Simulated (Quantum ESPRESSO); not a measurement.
## Angle-resolved view of monolayer T-HfS2, strain -2 %

Wanted: the bands by layer, the work function or ionisation potential, and valence spectra of monolayer T-HfS2, strain -2 %. Spin–orbit coupling is left out of the bands unless a step names it.

Method: DFT, PBEsol, plane waves, ultrasoft GBRV pseudopotentials, scalar-relativistic, in Quantum ESPRESSO 7.5.

Most raw output is cut from this account.

### 1. The starting structure

The cell holds 3 atoms: 2 S and 1 Hf. Cell: a = 3.567 Å, b = 3.567 Å, c = 17.859 Å, α = 90.0°, β = 90.0°, γ = 120.0°. It derives from HfS2. How the cell was made: sheets cut from a layered crystal; 1 sheet; biaxial strain (%): -2. Regions: L1, 1 atom (1 S); L2, 1 atom (1 Hf); L3, 1 atom (1 S). Vacuum lies along c.

### 2. Relaxing the atoms

Levels and vacuum steps follow bond lengths, so the atoms are relaxed first. A dispersion term is on.

Input file relax.in:

```
&control
  calculation = 'relax'
  prefix = 'pes'
  outdir = './tmp'
  pseudo_dir = './pp'
  tprnfor = .true.
  nstep = 45
  forc_conv_thr = 0.00117
/
&system
  ibrav = 0
  nat = 3
  ntyp = 2
  ecutwfc = 40.0
  ecutrho = 200.0
  occupations = 'smearing'
  nbnd = 20
  smearing = 'fd'
  degauss = 0.00147
  vdw_corr = 'dft-d3'
  dftd3_version = 4
/
&electrons
  conv_thr = 1.8e-08
  mixing_beta = 0.3
  electron_maxstep = 120
  mixing_mode = 'local-TF'
/
&ions
/
ATOMIC_SPECIES
S 32.0600 s_pbesol_v1.4.uspp.F.UPF
Hf 178.4900 hf_pbesol_v1.uspp.F.UPF
CELL_PARAMETERS angstrom
 3.566870896 0.000000000 0.000000000
 -1.783435448 3.089000808 0.000000000
 0.000000000 0.000000000 17.858806214
ATOMIC_POSITIONS crystal
S 0.333333333 0.666666667 0.580039119
Hf 0.000000000 0.000000000 0.500000000
S 0.666666667 0.333333333 0.419960881
K_POINTS automatic
6 6 1 0 0 0
```

Run with:

```bash
OMP_NUM_THREADS=1 mpirun -n 4 pw.x -nk 4 -in relax.in > relax.out
```

The job ended after 47 s (4 MPI ranks of Arm Neoverse V2, shared host; 3.2 min of CPU time).

The steps of the relaxation:

| step | energy less that of the first step (eV) | largest force (eV/Å) |
| --- | --- | --- |
| 1 | 0.0000 | 0.3097 |
| 2 | -0.0034 | 0.2272 |
| 3 | -0.0060 | 0.1371 |
| 4 | -0.0075 | 0.0030 |
| 5 | -0.0075 | 0.0002 |

The atoms that moved most (Å):

| atom | dx | dy | dz | length |
| --- | --- | --- | --- | --- |
| S3 | 0.000 | 0.000 | -0.024 | 0.024 |
| S1 | 0.000 | 0.000 | 0.024 | 0.024 |

The relaxed structure:

```xyz
3
Lattice="3.5669 0.0000 0.0000 -1.7834 3.0890 0.0000 0.0000 0.0000 17.8588" Properties=species:S:1:pos:R:3
S     0.0000    2.0593   10.3829
Hf    0.0000    0.0000    8.9294
S     1.7834    1.0297    7.4759
```

A gap read on the k-mesh alone can miss the band edges.

This step gave:

```
free energy       : -2815.6612 eV
Fermi energy      : -1.140 eV
gap on the k-mesh : 1.039 eV
```

The relaxation ends 2.5 meV an atom lower, with a largest force of 1.5e-4 eV/Å.

### 3. Self-consistent run

The self-consistent run comes first.

Input file scf.in:

```
&control
  calculation = 'scf'
  prefix = 'pes'
  outdir = './tmp'
  pseudo_dir = './pp'
  tprnfor = .true.
/
&system
  ibrav = 0
  nat = 3
  ntyp = 2
  ecutwfc = 40.0
  ecutrho = 200.0
  occupations = 'smearing'
  nbnd = 20
  smearing = 'fd'
  degauss = 0.00147
/
&electrons
  conv_thr = 1.8e-08
  mixing_beta = 0.3
  electron_maxstep = 120
  mixing_mode = 'local-TF'
/
ATOMIC_SPECIES
S 32.0600 s_pbesol_v1.4.uspp.F.UPF
Hf 178.4900 hf_pbesol_v1.uspp.F.UPF
CELL_PARAMETERS angstrom
 3.566870820 0.000000000 0.000000000
 -1.783435410 3.088999300 0.000000000
 0.000000000 0.000000000 17.858804990
ATOMIC_POSITIONS crystal
S 0.333333330 0.666666670 0.581390940
Hf 0.000000000 0.000000000 0.500000000
S 0.666666670 0.333333330 0.418609060
K_POINTS automatic
12 12 1 0 0 0
```

Run with:

```bash
OMP_NUM_THREADS=1 mpirun -n 4 pw.x -nk 4 -in scf.in > scf.out
```

It took 25 s on 4 MPI ranks; 1.7 min of CPU time.

Numbers from this step:

```
free energy       : -2815.1073 eV
Fermi energy      : -1.138 eV
gap on the k-mesh : 1.048 eV
```

### 4. Planar potential and vacuum level

pp.x writes the bare plus Hartree potential and average.x takes its planar mean, whose flat part in the vacuum is the vacuum level.

Input file pp.in:

```
&inputpp
  prefix = 'pes'
  outdir = './tmp'
  filplot = 'v.dat'
  plot_num = 11
/
```

Input file average.in:

```
1
v.dat
1.0
400
3
3.779
```

Run with:

```bash
OMP_NUM_THREADS=1 pp.x -in pp.in > pp.out
OMP_NUM_THREADS=1 average.x < average.in > average.out
```

Elapsed: 2 s, on 1 MPI rank.

This step gave:

| Quantity | Value |
| --- | --- |
| ionisation potential, upper face | 6.269 eV |
| upper vacuum level less the lowest empty level (Kohn–Sham affinity) | 5.221 eV |
| ionisation potential, lower face | 6.269 eV |

From the valence-band maximum. Planar mean, electrostatic potential against z:

z (Å), planar mean, electrostatic potential (eV) and a bar from the least value:
```
        0       6.27 ##############################
        1       6.27 ##############################
        2       6.27 ##############################
        3       6.27 ##############################
        4       6.27 ##############################
        5       6.25 ##############################
        6       5.89 #############################
        7      -2.34 ############
        8      -6.36 ###
        9      -5.03 ######
       10      -7.73 
       11       0.49 ##################
       12       6.03 #############################
       13       6.26 ##############################
       14       6.27 ##############################
       15       6.27 ##############################
       16       6.27 ##############################
       17       6.27 ##############################
```

### 5. Bands by layer

The bands are solved at chosen points on the fixed potential, and their plane-wave coefficients give each state's share by layer.

Input file bands.in:

```
&control
  calculation = 'bands'
  prefix = 'pes'
  outdir = './tmp'
  pseudo_dir = './pp'
  verbosity = 'high'
/
&system
  ibrav = 0
  nat = 3
  ntyp = 2
  ecutwfc = 40.0
  ecutrho = 200.0
  occupations = 'smearing'
  nbnd = 20
  smearing = 'fd'
  degauss = 0.00147
/
&electrons
  conv_thr = 1.8e-08
  mixing_beta = 0.3
  electron_maxstep = 120
  mixing_mode = 'local-TF'
  diago_full_acc = .true.
/
ATOMIC_SPECIES
S 32.0600 s_pbesol_v1.4.uspp.F.UPF
Hf 178.4900 hf_pbesol_v1.uspp.F.UPF
CELL_PARAMETERS angstrom
 3.566870820 0.000000000 0.000000000
 -1.783435410 3.088999300 0.000000000
 0.000000000 0.000000000 17.858804990
ATOMIC_POSITIONS crystal
S 0.333333330 0.666666670 0.581390940
Hf 0.000000000 0.000000000 0.500000000
S 0.666666670 0.333333330 0.418609060
K_POINTS crystal
48
 0.33333333 0.33333333 0.00000000 1
 0.31666667 0.31666667 0.00000000 1
 0.30000000 0.30000000 0.00000000 1
 0.28333333 0.28333333 0.00000000 1
 0.26666667 0.26666667 0.00000000 1
 0.25000000 0.25000000 0.00000000 1
 ! [... 40 more points ...]
 0.36666667 0.26666667 0.00000000 1
 0.35000000 0.30000000 0.00000000 1
```

Run with:

```bash
OMP_NUM_THREADS=1 mpirun -n 4 pw.x -nk 4 -in bands.in > bands.out
```

It took 24 s on 4 MPI ranks; 95 s of CPU time.

A(k,E), total over k along the path and E. Zero: valence-band maximum.

Ten even steps from '_' (0.02 eV⁻¹) to '@' (2.85 eV⁻¹), each cell a mean:
```
____..--====++######@@##****%%##++====..______....__________
__..::--====--..................::......::==**##**==::..____
==++--::....--==::______________..::==####++--::--++##%%**++
**++==::..____..--==..______..--++##++::..____________..==**
====++****++==--::--==++==++++**==..__________________..====
____..::--==**##%%%%%%%%%%%%##==..__________________::--..__
__________________....::--::::::====--::..______..--::______
____________________________________..--========--..________
______________________......________________________________
______________......--%%%%%%==::....________________________
________..--====**@@@@==::--%%@@%%##**--::........__________
....::====::::======----==----==::::==**%%%%######++--::....
@@%%++--::==++====..__________..==........::::::--******%%@@
++**%%@@@@**++====------==------++%%**++##%%%%%%%%%%@@%%**++
..::++++==++++==--++**********++----++++==--==++==----++::..
@@%%++++++##%%%%++--..______..::==****++====------====++##@@
**++++++++--::::======--::----====--====::__________..::++**
__......____________..::::::..________..--==::..::--==--..__
__________________________________________..::----::..______
____________________________________________________________
____________________________________________________________
____________________________________________________________
```
Columns: k along the path (Å⁻¹) from 0 to 2.78; rows upwards: E (eV) from -7.14 to 5.28.

A(k,E), top over k along the path and E. Zero: valence-band maximum.

Ten even steps from '_' (0.00 eV⁻¹) to '@' (0.89 eV⁻¹), each cell a mean:
```
____..::::----++****##++++++**++------______________________
________......__....__......__......______..________________
::..________..::..________________..::--::..________..::::::
::::::..________::::..______..::----::__________________..::
....::------::......------------::______________________....
________..::----====----::::--::____________________..::____
______________________......__..::::::..__________::..______
____________________________________....::::::::::__________
______________________......________________________________
______________......==@@@@@@++::....________________________
________..--====**%%@@==::--%%%%%%##**--::........__________
....::====::::======::------::==::::==**%%%%######==--::....
@@%%++::::====--==..__________..==........::::::--******%%@@
++**##@@%%**====--::::::::::::::--**++==++**##**####@@%%**++
..::==========--::--==========--::::==++==--======----==::..
####======**##**==::..________..--++++======------======**##
++++======--....------::::::------::----::__________..::==++
____....____________....::....__________::--::....::----..__
____________________________________________::::::..________
____________________________________________________________
____________________________________________________________
____________________________________________________________
```
Columns: k along the path (Å⁻¹) from 0 to 2.78; rows upwards: E (eV) from -7.14 to 5.28.

A(k,E), middle over k along the path and E. Zero: valence-band maximum.

Ten even steps from '0' (0.00 eV⁻¹) to '9' (1.57 eV⁻¹), each cell a mean:
```
001222344321012222200001100000
012455200000000010012589952100
454211231000000001378643479964
543210012200000136521000001245
444554322222223441000000000134
001123456677676310000000001210
000000000012321223210000021000
000000000000000000122222200000
000000000000000000000000000000
000000000001010000000000000000
000000011220001111100000000000
000110011101110000112222211000
321001111000000000000001112223
223332111112221122222333333222
001122211234343311121111111110
322223443100000123321110011123
111111112222122222221000000011
000000000001111000001110011100
000000000000000000000011100000
000000000000000000000000000000
000000000000000000000000000000
000000000000000000000000000000
```
Columns: k along the path (Å⁻¹) from 0 to 2.78; rows upwards: E (eV) from -7.14 to 5.28.

Peaks of A(k,E) at the labelled points: for each region the eleven nearest the zero at most, each over 6 % of that point's highest, and the highest may be left out; weight and spread sum the levels within three half widths or 0.3 eV, so near peaks share levels. Peaks of the spectral function, the first 40 of 53 rows:

| point | weight on | E (eV) | A (1/eV) | weight near the peak | rms spread of levels (eV) |
| --- | --- | --- | --- | --- | --- |
| K | total | -3.66 | 4.817 | 3 | 0.126 |
| K | total | -2 | 5.946 | 3 | 0.044 |
| K | total | 2.82 | 2.288 | 1 | 0 |
| K | total | 3.6 | 4.337 | 2 | 0 |
| K | top | -3.66 | 1.284 | 0.818 | 0.128 |
| K | top | -1.98 | 1.807 | 0.924 | 0.045 |
| K | top | 2.82 | 0.216 | 0.09 | 0 |
| K | top | 3.6 | 0.605 | 0.28 | 0 |
| K | middle | -3.66 | 0.901 | 0.531 | 0.12 |
| K | middle | -2.02 | 1.248 | 0.598 | 0.027 |
| K | middle | 2.82 | 1.237 | 0.544 | 0 |
| K | middle | 3.6 | 2.267 | 1.047 | 0 |
| Γ | total | -4.36 | 2.169 | 1 | 0 |
| Γ | total | -2.7 | 4.293 | 2 | 0 |
| Γ | total | -1.08 | 2.26 | 1 | 0 |
| Γ | total | 0 | 4.338 | 2 | 0 |
| Γ | total | 2 | 4.397 | 2 | 0 |
| Γ | total | 2.68 | 2.368 | 1 | 0 |
| Γ | total | 4.98 | 2.532 | 1 | 0 |
| Γ | top | -4.36 | 0.545 | 0.252 | 0 |
| Γ | top | -2.7 | 0.832 | 0.385 | 0 |
| Γ | top | -1.08 | 0.638 | 0.282 | 0 |
| Γ | top | 0 | 1.542 | 0.717 | 0 |
| Γ | top | 2 | 0.395 | 0.168 | 0 |
| Γ | top | 2.68 | 0.523 | 0.232 | 0 |
| Γ | top | 4.98 | 0.628 | 0.247 | 0 |
| Γ | middle | -4.36 | 0.81 | 0.376 | 0 |
| Γ | middle | -2.7 | 1.401 | 0.655 | 0 |
| Γ | middle | -1.08 | 0.356 | 0.157 | 0 |
| Γ | middle | 0 | 0.229 | 0.096 | 0 |
| Γ | middle | 2 | 2.236 | 1.04 | 0 |
| Γ | middle | 2.66 | 0.578 | 0.221 | 0 |
| M | total | -5.02 | 2.157 | 1 | 0 |
| M | total | -3.22 | 2.355 | 1 | 0 |
| M | total | -2.52 | 4.408 | 2 | 0.005 |
| M | total | -1.42 | 2.558 | 2 | 0.178 |
| M | total | -1.08 | 2.524 | 2 | 0.178 |
| M | total | 1.06 | 2.157 | 1 | 0 |
| M | total | 4.34 | 3.634 | 2 | 0.064 |
| M | top | -5.02 | 0.543 | 0.251 | 0 |

States with weight above 0.08 nearest the zero at K of the zone, within the window kept, -5.0 to 5.4 eV (levels that the program groups as degenerate share a row):

| E (eV) | weight, total | weight, top | weight, middle |
| --- | --- | --- | --- |
| -3.92 | 1.00 | 0.29 | 0.15 |
| -3.66 | 2.00 | 0.53 | 0.38 |
| -2.02 | 2.00 | 0.55 | 0.54 |
| -1.93 | 1.00 | 0.37 | 0.06 |
| 2.81 | 1.00 | 0.09 | 0.54 |
| 3.60 | 2.00 | 0.28 | 1.05 |

States with weight above 0.08 nearest the zero at Γ of the zone, within the window kept, -5.0 to 5.4 eV (levels that the program groups as degenerate share a row):

| E (eV) | weight, total | weight, top | weight, middle |
| --- | --- | --- | --- |
| -4.36 | 1.00 | 0.25 | 0.38 |
| -2.69 | 2.00 | 0.39 | 0.66 |
| -1.08 | 1.00 | 0.28 | 0.16 |
| 0.00 | 2.00 | 0.72 | 0.10 |
| 2.00 | 2.00 | 0.17 | 1.04 |
| 2.67 | 1.00 | 0.23 | 0.22 |
| 4.96 | 1.00 | 0.25 | 0.04 |

States with weight above 0.08 nearest the zero at M of the zone, within the window kept, -5.0 to 5.4 eV (levels that the program groups as degenerate share a row):

| E (eV) | weight, total | weight, top | weight, middle |
| --- | --- | --- | --- |
| -5.03 | 1.00 | 0.25 | 0.23 |
| -3.22 | 1.00 | 0.33 | 0.14 |
| -2.53 | 1.00 | 0.26 | 0.17 |
| -2.52 | 1.00 | 0.27 | 0.28 |
| -1.43 | 1.00 | 0.30 | 0.20 |
| -1.07 | 1.00 | 0.33 | 0.10 |
| 1.05 | 1.00 | 0.20 | 0.31 |
| 4.27 | 1.00 | 0.02 | 0.81 |
| 4.40 | 1.00 | 0.04 | 0.69 |

### 6. What came out

| Property | Result |
| --- | --- |
| ionisation potential | 6.27 eV |
| electron affinity (Kohn–Sham) | 5.22 eV |

The valence top of monolayer T-HfS2, strain -2 % lies 6.27 eV below the vacuum and the lowest empty level 5.22 eV. The gap on the path is indirect, from Γ to M. The structure comes from a computed Materials Project entry, not from a measurement. The strain counts from the parent's lattice, not from this functional's own. Spin–orbit coupling is left out, which matters for the heavy atoms here. The affinity uses the Kohn–Sham gap, which is too small, so the true affinity is lower and the true ionisation potential usually higher.

[Logs are printed without paths, hosts, clocks, repeated set-up lines and the standing remarks that a program may print on its own settings, such as how far it seeks lower states.]

[Hosts, paths, dates, database ids (printed as entryN), source tags and the programs' standing remarks are cut or masked in the printed files.]

[Maps of the electrostatic potential energy from the unnamed code leave out the sawtooth potential of an applied field or a dipole correction, so their vacuum need not be flat; work functions include it.]
